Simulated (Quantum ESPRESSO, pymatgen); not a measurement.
# Al2O3 (corundum): is the PBE cell converged?, part 2 of 2

The experiment: a structure determination of Al2O3 (corundum) (doi:10.1107/S1600576714003379, 2014; from the Crystallography Open Database) gives coordinates of symmetry R-3c and, in the standard setting, a = 4.7582 Å, c = 12.9897 Å, at 298 K. The entry comes from a compilation or from a paper whose title names another subject. Of 10 other database entries left by a screen for date, conditions and known doubts (one for each paper, copies merged, outliers from papers on other subjects dropped), 10 agree within 0.3 % on the edges; their volumes differ by -0.2 to +0.5 %. An edge of 4.76026 Å at 300 K is reported in pmc:8703277. The database also has entries of this formula in Pna2_1 and C2/m, which weren't examined. The calculations give a static lattice, without the thermal and zero-point expansion that the measured cell holds, so a cell somewhat smaller than measured can be the better one. Before PBE is judged against this, how far do numerical settings move its result?

Plane-wave DFT relaxations.

So far. Step 5 (PBE, cutoff 408 eV): PBE, cutoff 408 eV: volume error -0.5 %, against +3.6 % for PBE; the edges move by 1.41 % at most.

## 6. PBE, k-mesh 9×9×9

Level of this step: DFT, PBE, plane waves, GBRV 1.5 ultrasoft potentials, scalar-relativistic, no spin, cell and ions relaxed at zero pressure, no thermal or zero-point expansion (Quantum ESPRESSO).

This run takes the base input with another k-mesh, to see whether the cell has converged in Brillouin-zone sampling.

Contents of pw.in:

```
&control
  calculation = 'vc-relax'
  pseudo_dir = './'
  outdir = './tmp'
  disk_io = 'none'
  tstress = .true.
  tprnfor = .true.
  forc_conv_thr = 3.89e-04
  etot_conv_thr = 1.0e-4
  nstep = 60
/
&system
  ibrav = 0
  nat = 10
  ntyp = 2
  ecutwfc = 40
  ecutrho = 240
  occupations = 'smearing'
  smearing = 'fd'
  degauss = 0.00367
/
&electrons
  conv_thr = 5.0e-08
  mixing_beta = 0.4
  electron_maxstep = 120
/
&ions
/
&cell
  press_conv_thr = 0.15
/
ATOMIC_SPECIES
  Al 26.982 al_pbe_v1.uspp.F.UPF
  O 15.999 o_pbe_v1.2.uspp.F.UPF
CELL_PARAMETERS angstrom
  2.37907600 1.37356017 4.32990000
  -2.37907600 1.37356017 4.32990000
  0.00000000 -2.74712034 4.32990000
ATOMIC_POSITIONS crystal
  Al 0.35229000 0.35229000 0.35229000
  Al 0.14771000 0.14771000 0.14771000
  Al 0.64771000 0.64771000 0.64771000
  Al 0.85229000 0.85229000 0.85229000
  O 0.55621000 0.94379000 0.25000000
  O 0.25000000 0.55621000 0.94379000
  O 0.94379000 0.25000000 0.55621000
  O 0.44379000 0.05621000 0.75000000
  O 0.75000000 0.44379000 0.05621000
  O 0.05621000 0.75000000 0.44379000
K_POINTS automatic
  9 9 9 0 0 0
```

Started as:

```bash
$ OMP_NUM_THREADS=1 mpirun -n 8 pw.x -nk 8 -in pw.in > pw.x.log
```

The program printed:

```text
[banner, memory and clock lines left out]
Program PWSCF v.7.5 starts

          URL

     Message from routine setup:
     using ibrav=0 with symmetry is DISCOURAGED, use correct ibrav instead

     G-vector sticks info

     bravais-lattice index     =            0
     lattice parameter (alat)  =       9.6902  a.u.
     unit-cell volume          =     572.9038 (a.u.)^3
     number of atoms/cell      =           10
[...]
Total force =     0.000180     Total SCF correction =     0.000004

     Computing stress (Cartesian axis) and pressure

          total   stress  (Ry/bohr**3)                   (kbar)     P=        0.95
[...]
0.00000000   0.00000630   0.00000000            0.00        0.93        0.00
   0.00000000   0.00000000   0.00000669            0.00        0.00        0.98

     Message from routine punch:
     Nothing written, as per user request (disk_io='none')

     [... timings left out ...]
[key lines of the parts left out:]
!    total energy              =    -221.93660865 Ry
the Fermi energy is    11.7425 ev
convergence has been achieved in  11 iterations
```

It took 3 min on 8 MPI ranks of Arm Neoverse N1, shared host; peak memory 0.76 GiB.

Conventional cell: a = 4.8163 Å (+1.22 %), c = 13.1410 Å (+1.17 %); volume 8.799 Å³ an atom.

PBE, k-mesh 9×9×9: volume error +3.6 %, against +3.6 % for PBE; the edges move by 0.00 % at most.

## 7. PBE (QE, PseudoDojo)

Quantum ESPRESSO runs PBE again with another set of potentials, PseudoDojo 0.4.1 norm-conserving, and a cutoff of 1143 eV that wasn't tested.

pw.in, as its differences from that of step 6:

```diff
@@ -15,4 +15,4 @@
   ntyp = 2
-  ecutwfc = 40
-  ecutrho = 240
+  ecutwfc = 84
+  ecutrho = 336
   occupations = 'smearing'
@@ -32,4 +32,4 @@
 ATOMIC_SPECIES
-  Al 26.982 al_pbe_v1.uspp.F.UPF
-  O 15.999 o_pbe_v1.2.uspp.F.UPF
+  Al 26.982 Al.upf
+  O 15.999 O.upf
 CELL_PARAMETERS angstrom
@@ -50,2 +50,2 @@
 K_POINTS automatic
-  9 9 9 0 0 0
+  7 7 7 0 0 0
```

The program printed:

```text
[banner, memory and clock lines left out]
Program PWSCF v.7.5 starts

          URL

     Message from routine setup:
     using ibrav=0 with symmetry is DISCOURAGED, use correct ibrav instead

     G-vector sticks info

     bravais-lattice index     =            0
     lattice parameter (alat)  =       9.6902  a.u.
     unit-cell volume          =     572.9038 (a.u.)^3
     number of atoms/cell      =           10
[...]
Total force =     0.000236     Total SCF correction =     0.000007

     Computing stress (Cartesian axis) and pressure

          total   stress  (Ry/bohr**3)                   (kbar)     P=        0.34
[...]
-0.00000000   0.00000224   0.00000000           -0.00        0.33        0.00
   0.00000000  -0.00000000   0.00000242            0.00       -0.00        0.36

     Message from routine punch:
     Nothing written, as per user request (disk_io='none')

     [... timings left out ...]
[key lines of the parts left out:]
!    total energy              =    -218.24424207 Ry
the Fermi energy is    12.0178 ev
convergence has been achieved in  11 iterations
```

The job ended after 7 min (8 MPI ranks; peak memory 1.1 GiB; 52 min of CPU time).

Conventional cell: a = 4.8003 Å (+0.88 %), c = 13.0985 Å (+0.84 %); volume 8.713 Å³ an atom.

PBE (QE, PseudoDojo): volume error +2.6 %, against +3.6 % for PBE; the edges move by 0.33 % at most; the session doesn't test why.

## 8. All runs together

```csv
run,Δa (%),Δc (%),c/a,ΔV (%),largest atom shift from the start (Å),wall time
PBE,+1.22,+1.16,2.7285,+3.6,0.001,3.4 min
"PBE, k-mesh 4×4×4",+1.22,+1.16,2.7284,+3.6,0.001,45 s
"PBE, cutoff 735 eV",+1.20,+1.14,2.7284,+3.6,0.001,3 min
"PBE, cutoff 408 eV",-0.14,-0.26,2.7266,-0.5,0.003,82 s
"PBE, k-mesh 9×9×9",+1.22,+1.17,2.7285,+3.6,0.001,3 min
"PBE (QE, PseudoDojo)",+0.88,+0.84,2.7287,+2.6,0.003,7 min
```

The measured c/a is 2.7300. Shifts are changes of fractional coordinates times the final cell. Quantum ESPRESSO times are on 8 MPI ranks of Arm Neoverse N1, shared host.

## 9. What came out

- measured volume: 8.490 Å³ an atom
- PBE, base settings: 8.799 Å³ an atom (+3.6 %)
- range over the runs of the table: -0.5 to +3.6 %

In words: Among the runs of the table, settings and potentials move the PBE volume by 4.2 points at most (PBE, cutoff 408 eV) and single edges by 1.42 %, against a volume error of +3.6 % in the base run. A denser mesh and a higher cutoff move no edge by more than 0.03 %. With other potentials the volume differs by -1.0 points (PBE (QE, PseudoDojo)); their own cutoffs and meshes weren't tested, so this compares set-ups and not programs. Thermal and zero-point motion add to the measured volume, from a few tenths of a percent in stiff or open networks to a few percent in soft salts, soft metals and crystals of the lightest elements. A static lattice lacks it, so the fair target lies below the measured volume, by an amount that wasn't calculated. The other entries differ from the reference by up to 0.5 % in volume. The series held 10 more runs that this account leaves out, of which 2 used unsound settings on purpose. Their results may lie outside the ranges given here.

[Logs are printed without paths, hosts, clocks, repeated set-up lines and the standing remarks that a program may print on its own settings, such as how far it seeks lower states.]

[Hosts, paths, dates, database ids (printed as entryN), source tags and the programs' standing remarks are cut or masked in the printed files.]

[Quantum ESPRESSO's closing line is left out.]
